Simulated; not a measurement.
## The self-interstitial Si_i (4-fold void) in Si3N4 (P6_3/m) at charge +4

Wanted: the geometry of Si_i (4-fold void) at charge +4 in Si3N4 (P6_3/m), and the states that it brings. We take a cell of 126 host atoms with 1 Si put in.

Program: an electronic-structure code. Level of theory: plane-wave PAW DFT, PBEsol; relaxation and single points of a defect supercell at fixed charge in a uniform background. Results are calculated unless marked as measured.

## Step 1: Set-up

The cell holds 127 atoms: 55 Si and 72 N. Its edges and angles: a = 13.206 Å, b = 13.206 Å, c = 8.731 Å, α = 90.0°, β = 90.0°, γ = 120.0°. It derives from Si3N4 (space group P6_3/m). Nearest the centre at fractional (0.354, 0.639, 0.218): Si127 at 0.00 Å, N25 at 2.21 Å, Si2 at 2.21 Å, N29 at 2.21 Å, N35 at 2.21 Å, N71 at 2.54 Å, Si5 at 2.58 Å, Si11 at 2.85 Å. The cell carries charge +4.

Known beforehand: the electronic dielectric constant, (4.29, 4.29, 4.37), and the static one, (8.29, 8.29, 8.25), from a response run on this crystal (DFPT, PBEsol) at that run's own cell.

The cell's shortest repeat is 8.7 Å.

## Step 2: Relaxation, PBEsol

Each atom starts 0.05 Å or so off its site in a random direction. Forces are taken at one point at (¼, ¼, ¼). The cell holds 4 electrons fewer than the neutral one, with a uniform background that keeps it neutral on the whole.

File qp4.relax/input.yaml:

```yaml
crystal:
  lattice:
    - [11.43668588, 6.60297367, 0.0]
    - [-11.43668588, 6.60297367, 0.0]
    - [0.0, 0.0, 8.73076733]
  atoms:
    - { symbol: Si, position: [0.01950046, 0.80655545, 0.25] }
    - { symbol: Si, position: [0.3528338, 0.47322211, 0.25] }
    - { symbol: Si, position: [0.68616713, 0.13988878, 0.25] }
    - { symbol: Si, position: [0.21294502, 0.01950046, 0.08333333] }
    - { symbol: Si, position: [0.54627835, 0.68616713, 0.08333333] }
    - { symbol: Si, position: [0.87961168, 0.3528338, 0.08333333] }
    - { symbol: Si, position: [0.13988878, 0.45372165, 0.08333333] }
    - { symbol: Si, position: [0.47322211, 0.12038832, 0.08333333] }
    - { symbol: Si, position: [0.80655545, 0.78705498, 0.08333333] }
    - { symbol: Si, position: [0.19344455, 0.21294502, 0.25] }
    - { symbol: Si, position: [0.52677789, 0.87961168, 0.25] }
    - { symbol: Si, position: [0.86011122, 0.54627835, 0.25] }
    - { symbol: Si, position: [0.12038832, 0.6471662, 0.25] }
    - { symbol: Si, position: [0.45372165, 0.31383287, 0.25] }
    - { symbol: Si, position: [0.78705498, 0.98049954, 0.25] }
    - { symbol: Si, position: [0.31383287, 0.86011122, 0.08333333] }
    - { symbol: Si, position: [0.6471662, 0.52677789, 0.08333333] }
    - { symbol: Si, position: [0.98049954, 0.19344455, 0.08333333] }
    - { symbol: "N", position: [0.0, 0.66666667, 0.25] }
    - { symbol: "N", position: [0.33333333, 0.33333333, 0.25] }
    - { symbol: "N", position: [0.66666667, 0.0, 0.25] }
    - { symbol: "N", position: [0.0, 0.33333333, 0.08333333] }
    - { symbol: "N", position: [0.33333333, 0.0, 0.08333333] }
    - { symbol: "N", position: [0.66666667, 0.66666667, 0.08333333] }
    - { symbol: "N", position: [0.21345843, 0.45653274, 0.25] }
    - { symbol: "N", position: [0.54679176, 0.12319941, 0.25] }
    - { symbol: "N", position: [0.8801251, 0.78986608, 0.25] }
    - { symbol: "N", position: [0.09025902, 0.8801251, 0.08333333] }
    - { symbol: "N", position: [0.42359235, 0.54679176, 0.08333333] }
    - { symbol: "N", position: [0.75692569, 0.21345843, 0.08333333] }
    - { symbol: "N", position: [0.12319941, 0.57640765, 0.08333333] }
    - { symbol: "N", position: [0.45653274, 0.24307431, 0.08333333] }
    - { symbol: "N", position: [0.78986608, 0.90974098, 0.08333333] }
    - { symbol: "N", position: [0.21013392, 0.09025902, 0.25] }
    - { symbol: "N", position: [0.54346726, 0.75692569, 0.25] }
    - { symbol: "N", position: [0.87680059, 0.42359235, 0.25] }
    - { symbol: "N", position: [0.1198749, 0.21013392, 0.08333333] }
    - { symbol: "N", position: [0.45320824, 0.87680059, 0.08333333] }
    - { symbol: "N", position: [0.78654157, 0.54346726, 0.08333333] }
    - { symbol: "N", position: [0.24307431, 0.78654157, 0.25] }
    - { symbol: "N", position: [0.57640765, 0.45320824, 0.25] }
    - { symbol: "N", position: [0.90974098, 0.1198749, 0.25] }
    - { symbol: Si, position: [0.01950046, 0.80655545, 0.58333333] }
    - { symbol: Si, position: [0.3528338, 0.47322211, 0.58333333] }
    - { symbol: Si, position: [0.68616713, 0.13988878, 0.58333333] }
    - { symbol: Si, position: [0.21294502, 0.01950046, 0.41666667] }
    - { symbol: Si, position: [0.54627835, 0.68616713, 0.41666667] }
    - { symbol: Si, position: [0.87961168, 0.3528338, 0.41666667] }
    - { symbol: Si, position: [0.13988878, 0.45372165, 0.41666667] }
    - { symbol: Si, position: [0.47322211, 0.12038832, 0.41666667] }
    - { symbol: Si, position: [0.80655545, 0.78705498, 0.41666667] }
    - { symbol: Si, position: [0.19344455, 0.21294502, 0.58333333] }
    - { symbol: Si, position: [0.52677789, 0.87961168, 0.58333333] }
    - { symbol: Si, position: [0.86011122, 0.54627835, 0.58333333] }
    - { symbol: Si, position: [0.12038832, 0.6471662, 0.58333333] }
    - { symbol: Si, position: [0.45372165, 0.31383287, 0.58333333] }
    - { symbol: Si, position: [0.78705498, 0.98049954, 0.58333333] }
    - { symbol: Si, position: [0.31383287, 0.86011122, 0.41666667] }
    - { symbol: Si, position: [0.6471662, 0.52677789, 0.41666667] }
    - { symbol: Si, position: [0.98049954, 0.19344455, 0.41666667] }
    - { symbol: "N", position: [0.0, 0.66666667, 0.58333333] }
    - { symbol: "N", position: [0.33333333, 0.33333333, 0.58333333] }
    - { symbol: "N", position: [0.66666667, 0.0, 0.58333333] }
    - { symbol: "N", position: [0.0, 0.33333333, 0.41666667] }
    - { symbol: "N", position: [0.33333333, 0.0, 0.41666667] }
    - { symbol: "N", position: [0.66666667, 0.66666667, 0.41666667] }
    - { symbol: "N", position: [0.21345843, 0.45653274, 0.58333333] }
    - { symbol: "N", position: [0.54679176, 0.12319941, 0.58333333] }
    - { symbol: "N", position: [0.8801251, 0.78986608, 0.58333333] }
    - { symbol: "N", position: [0.09025902, 0.8801251, 0.41666667] }
    - { symbol: "N", position: [0.42359235, 0.54679176, 0.41666667] }
    - { symbol: "N", position: [0.75692569, 0.21345843, 0.41666667] }
    - { symbol: "N", position: [0.12319941, 0.57640765, 0.41666667] }
    - { symbol: "N", position: [0.45653274, 0.24307431, 0.41666667] }
    - { symbol: "N", position: [0.78986608, 0.90974098, 0.41666667] }
    - { symbol: "N", position: [0.21013392, 0.09025902, 0.58333333] }
    - { symbol: "N", position: [0.54346726, 0.75692569, 0.58333333] }
    - { symbol: "N", position: [0.87680059, 0.42359235, 0.58333333] }
    - { symbol: "N", position: [0.1198749, 0.21013392, 0.41666667] }
    - { symbol: "N", position: [0.45320824, 0.87680059, 0.41666667] }
    - { symbol: "N", position: [0.78654157, 0.54346726, 0.41666667] }
    - { symbol: "N", position: [0.24307431, 0.78654157, 0.58333333] }
    - { symbol: "N", position: [0.57640765, 0.45320824, 0.58333333] }
    - { symbol: "N", position: [0.90974098, 0.1198749, 0.58333333] }
    - { symbol: Si, position: [0.01950046, 0.80655545, 0.91666667] }
    - { symbol: Si, position: [0.3528338, 0.47322211, 0.91666667] }
    - { symbol: Si, position: [0.68616713, 0.13988878, 0.91666667] }
    - { symbol: Si, position: [0.21294502, 0.01950046, 0.75] }
    - { symbol: Si, position: [0.54627835, 0.68616713, 0.75] }
    - { symbol: Si, position: [0.87961168, 0.3528338, 0.75] }
    - { symbol: Si, position: [0.13988878, 0.45372165, 0.75] }
    - { symbol: Si, position: [0.47322211, 0.12038832, 0.75] }
    - { symbol: Si, position: [0.80655545, 0.78705498, 0.75] }
    - { symbol: Si, position: [0.19344455, 0.21294502, 0.91666667] }
    - { symbol: Si, position: [0.52677789, 0.87961168, 0.91666667] }
    - { symbol: Si, position: [0.86011122, 0.54627835, 0.91666667] }
    - { symbol: Si, position: [0.12038832, 0.6471662, 0.91666667] }
    - { symbol: Si, position: [0.45372165, 0.31383287, 0.91666667] }
    - { symbol: Si, position: [0.78705498, 0.98049954, 0.91666667] }
    - { symbol: Si, position: [0.31383287, 0.86011122, 0.75] }
    - { symbol: Si, position: [0.6471662, 0.52677789, 0.75] }
    - { symbol: Si, position: [0.98049954, 0.19344455, 0.75] }
    - { symbol: "N", position: [0.0, 0.66666667, 0.91666667] }
    - { symbol: "N", position: [0.33333333, 0.33333333, 0.91666667] }
    - { symbol: "N", position: [0.66666667, 0.0, 0.91666667] }
    - { symbol: "N", position: [0.0, 0.33333333, 0.75] }
    - { symbol: "N", position: [0.33333333, 0.0, 0.75] }
    - { symbol: "N", position: [0.66666667, 0.66666667, 0.75] }
    - { symbol: "N", position: [0.21345843, 0.45653274, 0.91666667] }
    - { symbol: "N", position: [0.54679176, 0.12319941, 0.91666667] }
    - { symbol: "N", position: [0.8801251, 0.78986608, 0.91666667] }
    - { symbol: "N", position: [0.09025902, 0.8801251, 0.75] }
    - { symbol: "N", position: [0.42359235, 0.54679176, 0.75] }
    - { symbol: "N", position: [0.75692569, 0.21345843, 0.75] }
    - { symbol: "N", position: [0.12319941, 0.57640765, 0.75] }
    - { symbol: "N", position: [0.45653274, 0.24307431, 0.75] }
    - { symbol: "N", position: [0.78986608, 0.90974098, 0.75] }
    - { symbol: "N", position: [0.21013392, 0.09025902, 0.91666667] }
    - { symbol: "N", position: [0.54346726, 0.75692569, 0.91666667] }
    - { symbol: "N", position: [0.87680059, 0.42359235, 0.91666667] }
    - { symbol: "N", position: [0.1198749, 0.21013392, 0.75] }
    - { symbol: "N", position: [0.45320824, 0.87680059, 0.75] }
    - { symbol: "N", position: [0.78654157, 0.54346726, 0.75] }
    - { symbol: "N", position: [0.24307431, 0.78654157, 0.91666667] }
    - { symbol: "N", position: [0.57640765, 0.45320824, 0.91666667] }
    - { symbol: "N", position: [0.90974098, 0.1198749, 0.91666667] }
    - { symbol: Si, position: [0.353657, 0.639349, 0.218405] }
  host:
    repeats: [1, 1, 3]
    atoms:
      - { symbol: Si, position: [0.01950046, 0.80655545, 0.75] }
      - { symbol: Si, position: [0.3528338, 0.47322211, 0.75] }
      # ... 40 more atoms of the perfect host
total_charge: 4
basis:
  ecutwfc: 420
  xc_grid: 2
hamiltonian:
  xc: pbesol
  pseudopotentials: { kind: paw, paw: { folder: soft_1 }, xc_functional: pbe }
kpoints:
  mp_grid: { grid: [1, 1, 1], shift: [0.25, 0.25, 0.25] }
scf:
  occupations: { method: fixed }
  max_iter: 80
output:
  forces: true
  charged_corrections:
    epsilon: [4.29, 4.29, 4.37]
    static_epsilon: [8.29, 8.29, 8.25]
    defect_position: [0.353657, 0.639349, 0.218405]
relax:
  f_tol: 0.02
  max_steps: 80
  random_displacement: { amplitude: 0.05, seed: 1340 }
checkpoint:
  write: "../qp4.relax.run"
  compress: false
  write_wavefunctions: true
  write_every: 100000
```

Run with:

```bash
dft run input.yaml --threads 8 --pin off --max-ram 15073MiB --backend cpu --events-out ev --progress --plain --runs-dir out
```

Numbers of over 12 decimals in the logs are rounded to 6 here.

Log:

```text
[... repeated set-up lines and file paths are left out, and long positions are rounded to six places ...]
Engine: dft, aarch64-unknown-linux-gnu
Pseudopotentials: kind: paw
Pseudopotential: Si, paw, valence charge 4, recommended cutoff 420 eV (normal), soft_1/Si.paw
Pseudopotential: N, paw, valence charge 5, recommended cutoff 420 eV (normal), soft_1/N.paw
Functional definition: PBEsol
  exchange = pbesol_x
  correlation = pbesol_c
Crystal: 127 atoms, lattice volume = 1318.628 Å³
Basis set: ecut = 420 eV, 25805 PW (Γ), exchange–correlation on 180×180×120 points (8 copies of the dense FFT grid, shifted against one another)
Bands: 415, of which v1, the nominal top of the filled ones, is band 288 counted from 1 (287 counted from 0)
Symmetry: 1 space group operations
k-points: 1
Non-local potential: Si, projectors of the file, l = 0: 2, l = 1: 2, l = 2: 1
Non-local potential: N, projectors of the file, l = 0: 2, l = 1: 2, l = 2: 1
PAW form: soft (Blöchl's): semilocal exchange-correlation on the pseudo side does not see the compensation charge
PAW frozen core: Si, regenerated for the run's functional, and the local potential with it (the file was generated under x = pbe(κ = 0.804, μ = 0.219515), c = pbe(β = 0.066725))
PAW frozen core: N, regenerated for the run's functional, and the local potential with it (the file was generated under x = pbe(κ = 0.804, μ = 0.219515), c = pbe(β = 0.066725))
PAW one-centre angular grid: Si, 110 points (default); XC on 64 Gauss nodes
PAW one-centre angular grid: N, 110 points (default); XC on 64 Gauss nodes
Initial density: superposition of atomic densities (chi_scale 0.1, normalization cell, long waves kept (reshape's long-wave potential 0.22 eV rms))
Initial wavefunctions: pseudopotential atomic-orbital guess
Functional: x = pbesol(κ = 0.804, μ = 0.123457), c = pbesol(β = 0.046)
SCF iter   1: F=—  HF=-61716.552965 eV  |F-HF|=—  |Δ(HF+E_count)|=         —  Δρ=1.55e-1  dr2=3.51e2  ethr=3.10e-3  ⟨swp⟩=6.0  Hψ=1640  notcnv=0  defer=125
preconditioner: auto → Resta (q_TF=auto, 2.377 Å⁻¹)  ε∞=3.6  [insulator: Δε(μ)=0.768 eV  Ē_g=15.325 eV  n_scr=282 (ndim 8)  ℏωp=24.5 eV  f_vac=0.008  ε∞_Penn≈3.6]
SCF iter   2: F=—  HF=-61616.407860 eV  |F-HF|=—  |Δ(HF+E_count)|=    1.00e2  Δρ=5.12e-2  dr2=2.77e1  ethr=3.10e-3  ⟨swp⟩=4.0  Hψ=936  notcnv=0  defer=125
SCF iter   3: F=—  HF=-61612.388438 eV  |F-HF|=—  |Δ(HF+E_count)|=    4.02e0  Δρ=2.96e-2  dr2=9.86e0  ethr=3.10e-3  ⟨swp⟩=3.0  Hψ=643  notcnv=0  defer=125
SCF iter   4: F=—  HF=-61611.911437 eV  |F-HF|=—  |Δ(HF+E_count)|=   4.77e-1  Δρ=2.09e-2  dr2=9.99e0  ethr=1.71e-3  ⟨swp⟩=3.0  Hψ=512  notcnv=0  defer=125
SCF iter   5: F=—  HF=-61611.209077 eV  |F-HF|=—  |Δ(HF+E_count)|=   7.02e-1  Δρ=1.34e-2  dr2=4.88e0  ethr=1.71e-3  ⟨swp⟩=1.0  Hψ=423  notcnv=0  defer=125
SCF iter   6: F=—  HF=-61610.924099 eV  |F-HF|=—  |Δ(HF+E_count)|=   2.85e-1  Δρ=7.30e-3  dr2=1.63e0  ethr=8.47e-4  ⟨swp⟩=2.0  Hψ=293  notcnv=0  defer=124
SCF iter   7: F=—  HF=-61610.886401 eV  |F-HF|=—  |Δ(HF+E_count)|=   3.77e-2  Δρ=6.42e-3  dr2=1.06e0  ethr=2.83e-4  ⟨swp⟩=2.0  Hψ=361  notcnv=0  defer=124
SCF iter   8: F=—  HF=-61610.801751 eV  |F-HF|=—  |Δ(HF+E_count)|=   8.47e-2  Δρ=2.90e-3  dr2=1.59e-1  ethr=1.83e-4  ⟨swp⟩=2.0  Hψ=293  notcnv=0  defer=124
SCF iter   9: F=—  HF=-61610.808564 eV  |F-HF|=—  |Δ(HF+E_count)|=   6.81e-3  Δρ=5.42e-3  dr2=5.90e-1  ethr=2.76e-5  ⟨swp⟩=2.0  Hψ=514  notcnv=0  defer=125  recentre
SCF iter  10: F=—  HF=-61610.799090 eV  |F-HF|=—  |Δ(HF+E_count)|=   9.47e-3  Δρ=2.26e-3  dr2=1.01e-1  ethr=2.76e-5  ⟨swp⟩=3.0  Hψ=521  notcnv=0  defer=124
[...]
SCF iter  71: F=—  HF=-61610.795345 eV  |F-HF|=—  |Δ(HF+E_count)|=   4.14e-5  Δρ=4.84e-3  dr2=4.56e-1  ethr=4.37e-6  ⟨swp⟩=1.0  Hψ=292  notcnv=0  defer=123  recentre
SCF iter  72: F=—  HF=-61610.795302 eV  |F-HF|=—  |Δ(HF+E_count)|=   4.35e-5  Δρ=1.21e-3  dr2=2.91e-2  ethr=4.37e-6  ⟨swp⟩=1.0  Hψ=292  notcnv=0  defer=123
SCF iter  73: F=—  HF=-61610.795673 eV  |F-HF|=—  |Δ(HF+E_count)|=   3.71e-4  Δρ=4.83e-3  dr2=4.55e-1  ethr=4.37e-6  ⟨swp⟩=1.0  Hψ=292  notcnv=0  defer=123  recentre
SCF iter  74: F=—  HF=-61610.795497 eV  |F-HF|=—  |Δ(HF+E_count)|=   1.76e-4  Δρ=4.82e-3  dr2=4.55e-1  ethr=4.37e-6  ⟨swp⟩=1.0  Hψ=292  notcnv=0  defer=123
SCF iter  75: F=—  HF=-61610.795626 eV  |F-HF|=—  |Δ(HF+E_count)|=   1.29e-4  Δρ=4.82e-3  dr2=4.55e-1  ethr=4.37e-6  ⟨swp⟩=1.0  Hψ=292  notcnv=0  defer=123
SCF iter  76: F=—  HF=-61610.795613 eV  |F-HF|=—  |Δ(HF+E_count)|=   1.33e-5  Δρ=4.82e-3  dr2=4.55e-1  ethr=4.37e-6  ⟨swp⟩=1.0  Hψ=292  notcnv=0  defer=123
SCF iter  77: F=—  HF=-61610.795631 eV  |F-HF|=—  |Δ(HF+E_count)|=   1.81e-5  Δρ=4.83e-3  dr2=4.55e-1  ethr=4.37e-6  ⟨swp⟩=1.0  Hψ=292  notcnv=0  defer=123
SCF iter  78: F=—  HF=-61610.795342 eV  |F-HF|=—  |Δ(HF+E_count)|=   2.89e-4  Δρ=4.81e-3  dr2=4.54e-1  ethr=4.37e-6  ⟨swp⟩=1.0  Hψ=711  notcnv=0
SCF iter  79: F=—  HF=-61610.795175 eV  |F-HF|=—  |Δ(HF+E_count)|=   1.67e-4  Δρ=4.82e-3  dr2=4.55e-1  ethr=4.37e-6  ⟨swp⟩=1.0  Hψ=711  notcnv=0
SCF iter  80: F=—  HF=-61610.795125 eV  |F-HF|=—  |Δ(HF+E_count)|=   5.07e-5  Δρ=4.81e-3  dr2=4.54e-1  ethr=4.37e-6  ⟨swp⟩=1.0  Hψ=711  notcnv=0
Error: did not converge after 80 iterations: dr2 = 4.54e-1 (threshold 1.00e-5), under the density mixer `msr1`, which `scf.mixing.algorithm: auto` chose by the deck's other keys (type `scf.mixing.algorithm: msr1` to keep it); [...]
```

Run time: 57 s. Hardware: 8 threads of Arm Neoverse V2, shared host; peak memory 2.5 GiB.

Residual by cycle:

cycle, log10 residual and a bar from the least value:
```
        1        2.5 ##############################
        8       -0.8 ######
       15       -0.5 ########
       23       -1.2 ###
       30       -0.9 #####
       37       -1.0 ####
       44       -1.2 ###
       51       -1.0 ####
       58       -1.6 
       66       -0.4 #########
       73       -0.3 #########
       80       -0.3 #########
```

The run stopped without converging, so none of its numbers is a property of the system.

After 80 cycles the residual stands at 0.45, against 0.45 at cycle 41 and a least value of 0.025. The cap of 80 cycles in the input ended the loop.

The program's message: “Error: did not converge after 80 iterations: dr2 = 4.54e-1 (threshold 1.00e-5), under the density mixer `msr1`, which `scf.mixing.algorithm: auto` chose by the deck's other keys (type `scf.mixing.algo …”

(Continued in part 2 of 3.)

[Logs are printed without paths, hosts, clocks, repeated set-up lines and the standing remarks that a program may print on its own settings, such as how far it seeks lower states.]

[Hosts, paths, dates, database ids (printed as entryN), source tags and the programs' standing remarks are cut or masked in the printed files.]

[A defect's name tells the site on which it was built; relaxed atoms can leave that site.]

[For some hosts the program warned that the k-mesh of the response run may be too coarse for force constants and the static dielectric constant; such warnings are not shown here.]
